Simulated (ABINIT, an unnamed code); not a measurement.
# A GW chain in ABINIT: SrClF (P4/nmm), part 2 of 3

Aim: the G0W0 gap of SrClF (P4/nmm) on LDA, step by step.

ABINIT 10.8.3; LDA and many-body steps on it, plane waves. Known limits of the many-body steps: not at the basis limit; no spin-orbit coupling; coarse k mesh.

So far. Step 2 (Ground state): The gap is direct, at Γ.

## 3. Bands along the symmetry lines

Level of this step: DFT, LDA, plane waves, norm-conserving pseudopotentials (ABINIT).

Levels along a band path, at the cheap level, show where the edges lie and whether the meshes to come will hold them.

run.abi

```
acell 3*1.0 Angstrom
rprim 
  4.125900000000 0.000000000000 0.000000000000
  0.000000000000 4.125900000000 0.000000000000
  0.000000000000 0.000000000000 6.957900000000
ntypat 3
znucl 38 17 9
natom 6
typat 1 1 2 2 3 3
xred 
  0.500000000000 0.000000000000 0.201500000000
  0.000000000000 0.500000000000 0.798500000000
  0.500000000000 0.000000000000 0.642900000000
  0.000000000000 0.500000000000 0.357100000000
  0.000000000000 0.000000000000 0.000000000000
  0.500000000000 0.500000000000 0.000000000000
pp_dirpath "pseudos"
pseudos "Sr.upf, Cl.upf, F.upf"
ecut 36
iscf -2
irdden 1
kptopt 0
nkpt 75
kpt 
  0.00000000 0.00000000 0.00000000
  0.00000000 0.06250000 0.00000000
  0.00000000 0.12500000 0.00000000
  0.00000000 0.18750000 0.00000000
  0.00000000 0.25000000 0.00000000
  0.00000000 0.31250000 0.00000000
  0.00000000 0.37500000 0.00000000
  0.00000000 0.43750000 0.00000000
  0.00000000 0.50000000 0.00000000
  0.06250000 0.50000000 0.00000000
  0.12500000 0.50000000 0.00000000
  0.18750000 0.50000000 0.00000000
  0.25000000 0.50000000 0.00000000
  0.31250000 0.50000000 0.00000000
  0.37500000 0.50000000 0.00000000
  0.43750000 0.50000000 0.00000000
  0.50000000 0.50000000 0.00000000
  0.43750000 0.43750000 0.00000000
  0.37500000 0.37500000 0.00000000
  0.31250000 0.31250000 0.00000000
  0.25000000 0.25000000 0.00000000
  0.18750000 0.18750000 0.00000000
  0.12500000 0.12500000 0.00000000
  0.06250000 0.06250000 0.00000000
  0.00000000 0.00000000 0.00000000
  0.00000000 0.00000000 0.06250000
  0.00000000 0.00000000 0.12500000
  0.00000000 0.00000000 0.18750000
  0.00000000 0.00000000 0.25000000
  0.00000000 0.00000000 0.31250000
  0.00000000 0.00000000 0.37500000
  0.00000000 0.00000000 0.43750000
  0.00000000 0.00000000 0.50000000
  0.00000000 0.06250000 0.50000000
  0.00000000 0.12500000 0.50000000
  0.00000000 0.18750000 0.50000000
  0.00000000 0.25000000 0.50000000
  0.00000000 0.31250000 0.50000000
  0.00000000 0.37500000 0.50000000
  0.00000000 0.43750000 0.50000000
  0.00000000 0.50000000 0.50000000
  0.06250000 0.50000000 0.50000000
  0.12500000 0.50000000 0.50000000
  0.18750000 0.50000000 0.50000000
  0.25000000 0.50000000 0.50000000
  0.31250000 0.50000000 0.50000000
  0.37500000 0.50000000 0.50000000
  0.43750000 0.50000000 0.50000000
  0.50000000 0.50000000 0.50000000
  0.43750000 0.43750000 0.50000000
  0.37500000 0.37500000 0.50000000
  0.31250000 0.31250000 0.50000000
  0.25000000 0.25000000 0.50000000
  0.18750000 0.18750000 0.50000000
  0.12500000 0.12500000 0.50000000
  0.06250000 0.06250000 0.50000000
  0.00000000 0.00000000 0.50000000
  0.00000000 0.50000000 0.00000000
  0.00000000 0.50000000 0.06250000
  0.00000000 0.50000000 0.12500000
  0.00000000 0.50000000 0.18750000
  0.00000000 0.50000000 0.25000000
  0.00000000 0.50000000 0.31250000
  0.00000000 0.50000000 0.37500000
  0.00000000 0.50000000 0.43750000
  0.00000000 0.50000000 0.50000000
  0.50000000 0.50000000 0.00000000
  0.50000000 0.50000000 0.06250000
  0.50000000 0.50000000 0.12500000
  0.50000000 0.50000000 0.18750000
  0.50000000 0.50000000 0.25000000
  0.50000000 0.50000000 0.31250000
  0.50000000 0.50000000 0.37500000
  0.50000000 0.50000000 0.43750000
  0.50000000 0.50000000 0.50000000
istwfk *1
nband 31
nbdbuf 2
tolwfr 1e-08
nstep 40
prtwf 0
prtvol 0
indata_prefix "in"
outdata_prefix "out"
tmpdata_prefix "tmp"
```

Started as:

```bash
$ OMP_NUM_THREADS=1 mpirun -n 4 abinit run.abi > log
```

Numbers of over 12 decimals in the logs are rounded to 6 here.

The program printed:

```text
.Version 10.8.3 of ABINIT. v10.8.2 released Aug 2026.

 Symmetries : space group P4/n m m (#129); Bravais tP (primitive tetrag.)
[... echo of the input left out ...]
== DATASET  1 ==================================================================
-   mpi_nproc: 4, omp_nthreads: 1 (-1 if OMP is not activated)

--- !DatasetInfo
iteration_state: {dtset: 1, }
dimensions: {natom: 6, nkpt: 75, mband: 31, nsppol: 1, nspinor: 1, nspden: 1, mpw: 8295, }
cutoff_energies: {ecut:  36.0, pawecutdg:  -1.0, }
electrons: {nelect:   4.80000000E+01, charge:   0.00000000E+00, occopt:   1.00000000E+00, tsmear:   1.00000000E-02, }

 Real(R)+Recip(G) space primitive vectors, cartesian coordinates (Bohr,Bohr^-1):
 R(1)=  7.7968210  0.0000000  0.0000000  G(1)=  0.1282574  0.0000000  0.0000000
 R(2)=  0.0000000  7.7968210  0.0000000  G(2)=  0.0000000  0.1282574  0.0000000
 R(3)=  0.0000000  0.0000000 13.1485254  G(3)=  0.0000000  0.0000000  0.0760542
 Unit cell volume ucvol=  7.9930436E+02 bohr^3
 Angles (23,13,12)=  9.00000000E+01  9.00000000E+01  9.00000000E+01 degrees

 getcut: wavevector=  0.0000  0.0000  0.0000  ngfft=  45  45  72
         ecut(hartree)=     36.000   => boxcut(ratio)=   2.02740

--- Pseudopotential description ------------------------------------------------
- Sr Generated using ONCVPSP code by D. R. Hamann
- 38.00000  10.00000  180309                  znucl, zion, pspdat
12 -1012 2 -1 1812                            pspcod,pspxc,lmax,lloc,mmax
     nproj     2     2     2
  pspatm : epsatm=   12.22067766
         --- l  ekb(1:nproj) -->
             0   10.067142    1.054393
             1    7.520551    1.675795
             2    4.085003    0.971115
 pspatm: atomic psp has been read  and splines computed

- Cl Generated using ONCVPSP code by D. R. Hamann
- 17.00000   7.00000  180309                  znucl, zion, pspdat
12 -1012 2 -1 1016                            pspcod,pspxc,lmax,lloc,mmax
     nproj     2     2     2
  pspatm : epsatm=    8.88507506
         --- l  ekb(1:nproj) -->
[...]
pspatm: atomic psp has been read  and splines computed

- F Generated using ONCVPSP code by D. R. Hamann
-  9.00000   7.00000  201202                  znucl, zion, pspdat
12 -1012 2 -1 824                             pspcod,pspxc,lmax,lloc,mmax
     nproj     2     2     1
  pspatm : epsatm=    4.94580260
         --- l  ekb(1:nproj) -->
[...]
2   -2.364936
 pspatm: atomic psp has been read  and splines computed

--------------------------------------------------------------------------------

================================================================================
 prteigrs : about to open file out_EIG
 Non-SCF case, kpt    1 (  0.00000  0.00000  0.00000), residuals and eigenvalues=
  9.49E-09  3.58E-09  3.83E-09  3.74E-09  4.07E-09  3.27E-09  6.01E-09  2.35E-09
[...]
3.0511E-02  3.0511E-02  7.3240E-02  7.3240E-02  7.9175E-02  7.9175E-02
  3.9376E-01  3.9376E-01  4.0130E-01  4.0130E-01  4.3756E-01  4.3773E-01
  4.3870E-01

--- !ResultsGS
iteration_state: {dtset: 1, }
comment   : Summary of ground state results
lattice_vectors:
- [  7.7968210,   0.0000000,   0.0000000, ]
- [  0.0000000,   7.7968210,   0.0000000, ]
- [  0.0000000,   0.0000000,  13.1485254, ]
lattice_lengths: [   7.79682,    7.79682,   13.14853, ]
lattice_angles: [ 90.000,  90.000,  90.000, ] # degrees, (23, 13, 12)
lattice_volume:   7.9930436E+02
convergence: {deltae:  0.000E+00, res2:  0.000E+00, residm:  9.991E-09, diffor:  0.000E+00, }
etotal    :  -1.51057614E+02
entropy   :   0.00000000E+00
fermie    :   9.51450738E-02
cartesian_stress_tensor: null
pressure_GPa: null
xred      :
- [  5.0000E-01,   0.0000E+00,   2.0150E-01, Sr]
- [  0.0000E+00,   5.0000E-01,   7.9850E-01, Sr]
- [  5.0000E-01,   0.0000E+00,   6.4290E-01, Cl]
- [  0.0000E+00,   5.0000E-01,   3.5710E-01, Cl]
- [  0.0000E+00,   0.0000E+00,   0.0000E+00,  F]
- [  5.0000E-01,   5.0000E-01,   0.0000E+00,  F]
cartesian_forces: null
force_length_stats: {min: null, max: null, mean: null, }

 Integrated electronic density in atomic spheres:
 ------------------------------------------------
 Atom  Sphere_radius  Integrated_density
[...]
================================================================================

 ----iterations are completed or convergence reached----

 Mean square residual over all n,k,spin=   54.940E-10; max=  99.914E-10
 reduced coordinates (array xred) for    6 atoms
[...]
0.000000000000      0.000000000000      0.000000000000
       0.500000000000      0.500000000000      0.000000000000

 cartesian coordinates (angstrom) at end:
    1      2.062950     0.000000     1.402017
    2      0.000000     2.062950     5.555883
    3      2.062950     0.000000     4.473234
    4      0.000000     2.062950     2.484666
    5      0.000000     0.000000     0.000000
    6      2.062950     2.062950     0.000000
 length scales=  1.889726125908  1.889726125908  1.889726125908 bohr
              =  1.000000000000  1.000000000000  1.000000000000 angstroms
 prteigrs : about to open file out_EIG
 Eigenvalues (hartree) for nkpt=  75  k points:
 kpt#   1, nband= 31, wtk=  1.00000, kpt=  0.0000  0.0000  0.0000 (reduced coord)
[...]
kpt#   2, nband= 31, wtk=  1.00000, kpt=  0.0000  0.0625  0.0000 (reduced coord)
[...]
kpt#   3, nband= 31, wtk=  1.00000, kpt=  0.0000  0.1250  0.0000 (reduced coord)
[...]
kpt#  74, nband= 31, wtk=  1.00000, kpt=  0.5000  0.5000  0.4375 (reduced coord)
[...]
0.39297    0.39297    0.40084    0.40084    0.43742    0.43769    0.43844
 kpt#  75, nband= 31, wtk=  1.00000, kpt=  0.5000  0.5000  0.5000 (reduced coord)
[...]
-0.40425   -0.40425   -0.35571   -0.35571   -0.02630   -0.02630    0.00935    0.00935
   0.02934    0.02934    0.03051    0.03051    0.07324    0.07324    0.07918    0.07918
   0.39376    0.39376    0.40130    0.40130    0.43756    0.43773    0.43870

== END DATASET(S) ==============================================================
================================================================================

 -outvars: echo values of variables after computation  --------
            nband          31
             nkpt          75
          spgroup         129
 [... the other variables as echoed above ...]

 Calculation completed.
```

This step gave:

```yaml
gap: 5.614 eV
k_of_the_valence_top: 0, 0, 0
k_of_the_conduction_bottom: 0, 0, 0
least_direct_gap: 5.614 eV
```

The gap is 5.614 eV, as in the run before at this level.

Electronic bands along the path, in eV, zero at the top of the highest filled band:

```
    point  band 21  band 22  band 23  band 24  band 25  band 26  band 27  band 28
        Γ    -0.97    -0.05     0.00     0.00     5.61     5.77     7.14     7.53
  halfway    -0.91    -0.47    -0.23    -0.11     6.64     6.93     7.31     7.34
        X    -0.66    -0.66    -0.32    -0.32     6.84     6.84     7.63     7.63
  halfway    -0.67    -0.67    -0.28    -0.28     7.31     7.31     7.62     7.62
        M    -0.74    -0.74    -0.35    -0.35     7.61     7.61     8.05     8.05
  halfway    -0.78    -0.62    -0.18    -0.16     7.14     7.40     7.43     7.61
        Γ    -0.97    -0.05     0.00     0.00     5.61     5.77     7.14     7.53
  halfway    -0.90    -0.30    -0.02    -0.02     5.83     6.20     7.15     7.60
        Z    -0.84    -0.65    -0.05    -0.05     6.42     6.42     6.88     7.47
  halfway    -0.79    -0.28    -0.16    -0.16     6.87     6.92     7.59     7.60
        R    -0.62    -0.62    -0.19    -0.19     6.96     6.96     8.13     8.13
  halfway    -0.72    -0.72    -0.33    -0.33     7.64     7.64     8.35     8.35
        A    -0.60    -0.60    -0.43    -0.43     8.13     8.13     8.33     8.33
  halfway    -1.17    -0.40    -0.28    -0.17     7.48     7.57     7.96     7.96
        Z    -0.84    -0.65    -0.05    -0.05     6.42     6.42     6.88     7.47
jump to X    -0.66    -0.66    -0.32    -0.32     6.84     6.84     7.63     7.63
  halfway    -0.64    -0.64    -0.25    -0.25     6.90     6.90     7.93     7.93
        R    -0.62    -0.62    -0.19    -0.19     6.96     6.96     8.13     8.13
jump to M    -0.74    -0.74    -0.35    -0.35     7.61     7.61     8.05     8.05
  halfway    -0.66    -0.66    -0.39    -0.39     7.85     7.85     8.18     8.18
        A    -0.60    -0.60    -0.43    -0.43     8.13     8.13     8.33     8.33
```

## 4. Empty states on the mesh, 4×4×2 mesh, 320 bands

The sums over transitions need many empty states on a uniform mesh; this step solves for them.

run.abi

```
acell 3*1.0 Angstrom
rprim 
  4.125900000000 0.000000000000 0.000000000000
  0.000000000000 4.125900000000 0.000000000000
  0.000000000000 0.000000000000 6.957900000000
ntypat 3
znucl 38 17 9
natom 6
typat 1 1 2 2 3 3
xred 
  0.500000000000 0.000000000000 0.201500000000
  0.000000000000 0.500000000000 0.798500000000
  0.500000000000 0.000000000000 0.642900000000
  0.000000000000 0.500000000000 0.357100000000
  0.000000000000 0.000000000000 0.000000000000
  0.500000000000 0.500000000000 0.000000000000
pp_dirpath "pseudos"
pseudos "Sr.upf, Cl.upf, F.upf"
ecut 36
ngkpt 4 4 2
nshiftk 1
shiftk 0 0 0
kptopt 1
chksymbreak 0
iscf -2
irdden 1
istwfk *1
nband 320
nbdbuf 28
tolwfr 1e-09
nstep 60
prtvol 0
indata_prefix "in"
outdata_prefix "out"
tmpdata_prefix "tmp"
```

The program printed:

```text
.Version 10.8.3 of ABINIT. v10.8.2 released Aug 2026.

 Symmetries : space group P4/n m m (#129); Bravais tP (primitive tetrag.)
[... echo of the input left out ...]
== DATASET  1 ==================================================================
-   mpi_nproc: 4, omp_nthreads: 1 (-1 if OMP is not activated)

--- !DatasetInfo
iteration_state: {dtset: 1, }
dimensions: {natom: 6, nkpt: 12, mband: 320, nsppol: 1, nspinor: 1, nspden: 1, mpw: 8295, }
cutoff_energies: {ecut:  36.0, pawecutdg:  -1.0, }
electrons: {nelect:   4.80000000E+01, charge:   0.00000000E+00, occopt:   1.00000000E+00, tsmear:   1.00000000E-02, }

 Real(R)+Recip(G) space primitive vectors, cartesian coordinates (Bohr,Bohr^-1):
 R(1)=  7.7968210  0.0000000  0.0000000  G(1)=  0.1282574  0.0000000  0.0000000
 R(2)=  0.0000000  7.7968210  0.0000000  G(2)=  0.0000000  0.1282574  0.0000000
 R(3)=  0.0000000  0.0000000 13.1485254  G(3)=  0.0000000  0.0000000  0.0760542
 Unit cell volume ucvol=  7.9930436E+02 bohr^3
 Angles (23,13,12)=  9.00000000E+01  9.00000000E+01  9.00000000E+01 degrees

 getcut: wavevector=  0.0000  0.0000  0.0000  ngfft=  45  45  72
         ecut(hartree)=     36.000   => boxcut(ratio)=   2.02740

--- Pseudopotential description ------------------------------------------------
- Sr Generated using ONCVPSP code by D. R. Hamann
- 38.00000  10.00000  180309                  znucl, zion, pspdat
12 -1012 2 -1 1812                            pspcod,pspxc,lmax,lloc,mmax
     nproj     2     2     2
  pspatm : epsatm=   12.22067766
         --- l  ekb(1:nproj) -->
             0   10.067142    1.054393
             1    7.520551    1.675795
             2    4.085003    0.971115
 pspatm: atomic psp has been read  and splines computed

- Cl Generated using ONCVPSP code by D. R. Hamann
- 17.00000   7.00000  180309                  znucl, zion, pspdat
12 -1012 2 -1 1016                            pspcod,pspxc,lmax,lloc,mmax
     nproj     2     2     2
  pspatm : epsatm=    8.88507506
         --- l  ekb(1:nproj) -->
[...]
pspatm: atomic psp has been read  and splines computed

- F Generated using ONCVPSP code by D. R. Hamann
-  9.00000   7.00000  201202                  znucl, zion, pspdat
12 -1012 2 -1 824                             pspcod,pspxc,lmax,lloc,mmax
     nproj     2     2     1
  pspatm : epsatm=    4.94580260
         --- l  ekb(1:nproj) -->
[...]
2   -2.364936
 pspatm: atomic psp has been read  and splines computed

--------------------------------------------------------------------------------

================================================================================
 prteigrs : about to open file out_EIG
 Non-SCF case, kpt    1 (  0.00000  0.00000  0.00000), residuals and eigenvalues=
  8.04E-10  2.33E-10  9.90E-11  5.82E-10  4.80E-10  7.26E-11  9.43E-10  7.39E-11
  8.91E-11  8.93E-10  4.35E-10  5.46E-10  1.97E-10  1.00E-10  1.19E-10  1.56E-10
  2.25E-10  7.76E-10  6.98E-10  4.79E-10  7.86E-10  1.18E-10  3.58E-10  5.25E-10
[...]
-1.0725E+00 -1.0708E+00 -6.6210E-01 -6.4723E-01 -4.1491E-01 -4.1418E-01
 -4.1418E-01 -4.1028E-01 -4.0934E-01 -4.0934E-01 -3.5895E-01 -3.5353E-01
 -1.6579E-02 -1.2612E-02 -1.2612E-02 -2.0224E-03  2.6426E-02  2.6426E-02
[...]
3.5993E+00  3.6176E+00  3.6176E+00  3.6179E+00  3.6402E+00  3.6781E+00
  3.7040E+00  3.7041E+00  3.7067E+00  3.7189E+00  3.7297E+00  3.7371E+00
  3.7438E+00  3.7572E+00
 prteigrs : prtvol=0 or 1, do not print more k-points.

--- !ResultsGS
iteration_state: {dtset: 1, }
comment   : Summary of ground state results
lattice_vectors:
- [  7.7968210,   0.0000000,   0.0000000, ]
- [  0.0000000,   7.7968210,   0.0000000, ]
- [  0.0000000,   0.0000000,  13.1485254, ]
lattice_lengths: [   7.79682,    7.79682,   13.14853, ]
lattice_angles: [ 90.000,  90.000,  90.000, ] # degrees, (23, 13, 12)
lattice_volume:   7.9930436E+02
convergence: {deltae:  0.000E+00, res2:  0.000E+00, residm:  9.982E-10, diffor:  0.000E+00, }
etotal    :  -1.51057614E+02
entropy   :   0.00000000E+00
fermie    :   9.51450738E-02
cartesian_stress_tensor: null
pressure_GPa: null
xred      :
- [  5.0000E-01,   0.0000E+00,   2.0150E-01, Sr]
- [  0.0000E+00,   5.0000E-01,   7.9850E-01, Sr]
- [  5.0000E-01,   0.0000E+00,   6.4290E-01, Cl]
- [  0.0000E+00,   5.0000E-01,   3.5710E-01, Cl]
- [  0.0000E+00,   0.0000E+00,   0.0000E+00,  F]
- [  5.0000E-01,   5.0000E-01,   0.0000E+00,  F]
cartesian_forces: null
force_length_stats: {min: null, max: null, mean: null, }

 Integrated electronic density in atomic spheres:
 ------------------------------------------------
 Atom  Sphere_radius  Integrated_density
[...]
================================================================================

 ----iterations are completed or convergence reached----

 Mean square residual over all n,k,spin=   45.523E-11; max=  99.825E-11
 reduced coordinates (array xred) for    6 atoms
[...]
0.000000000000      0.000000000000      0.000000000000
       0.500000000000      0.500000000000      0.000000000000

 cartesian coordinates (angstrom) at end:
    1      2.062950     0.000000     1.402017
    2      0.000000     2.062950     5.555883
    3      2.062950     0.000000     4.473234
    4      0.000000     2.062950     2.484666
    5      0.000000     0.000000     0.000000
    6      2.062950     2.062950     0.000000
 length scales=  1.889726125908  1.889726125908  1.889726125908 bohr
              =  1.000000000000  1.000000000000  1.000000000000 angstroms
 prteigrs : about to open file out_EIG
 Eigenvalues (hartree) for nkpt=  12  k points:
 kpt#   1, nband=320, wtk=  0.03125, kpt=  0.0000  0.0000  0.0000 (reduced coord)
[...]
3.58183    3.58580    3.59926    3.61761    3.61761    3.61794    3.64021    3.67809
   3.70398    3.70407    3.70667    3.71892    3.72968    3.73715    3.74377    3.75721
 prteigrs : prtvol=0 or 1, do not print more k-points.

== END DATASET(S) ==============================================================
================================================================================

 -outvars: echo values of variables after computation  --------
            nband         320
             nkpt          12
          spgroup         129
 [... the other variables as echoed above ...]

 Calculation completed.
```

This step gave:

- gap: 5.614 eV
- k of the valence top: 0, 0, 0
- k of the conduction bottom: 0, 0, 0
- least direct gap: 5.614 eV
- k points computed: 12
- lowest point of the top converged band, above the valence top: 91.2569 eV

On this mesh the gap is 5.614 eV.

[end of part 2 of 3]

[Paths, hosts, dates, memory and timing lines, banners, echoed tables and standing remarks are left out of the program output.]

[Logs are printed without paths, hosts, clocks, repeated set-up lines and the standing remarks that a program may print on its own settings, such as how far it seeks lower states.]

[Runs of the session that timed out or met a known fault of the program may be left out.]

[Hosts, paths, dates, database ids (printed as entryN), source tags and the programs' standing remarks are cut or masked in the printed files.]

[G0W0 gaps are taken among the corrected bands and points alone; a level outside them can change the order at an edge.]

[Where the unnamed code stands beside ABINIT at settings called matched, ABINIT's density can come from a denser mesh and the files from another edition; pairs whose starting gaps differed by over 0.03 eV were left out, so agreement reads better than it is.]
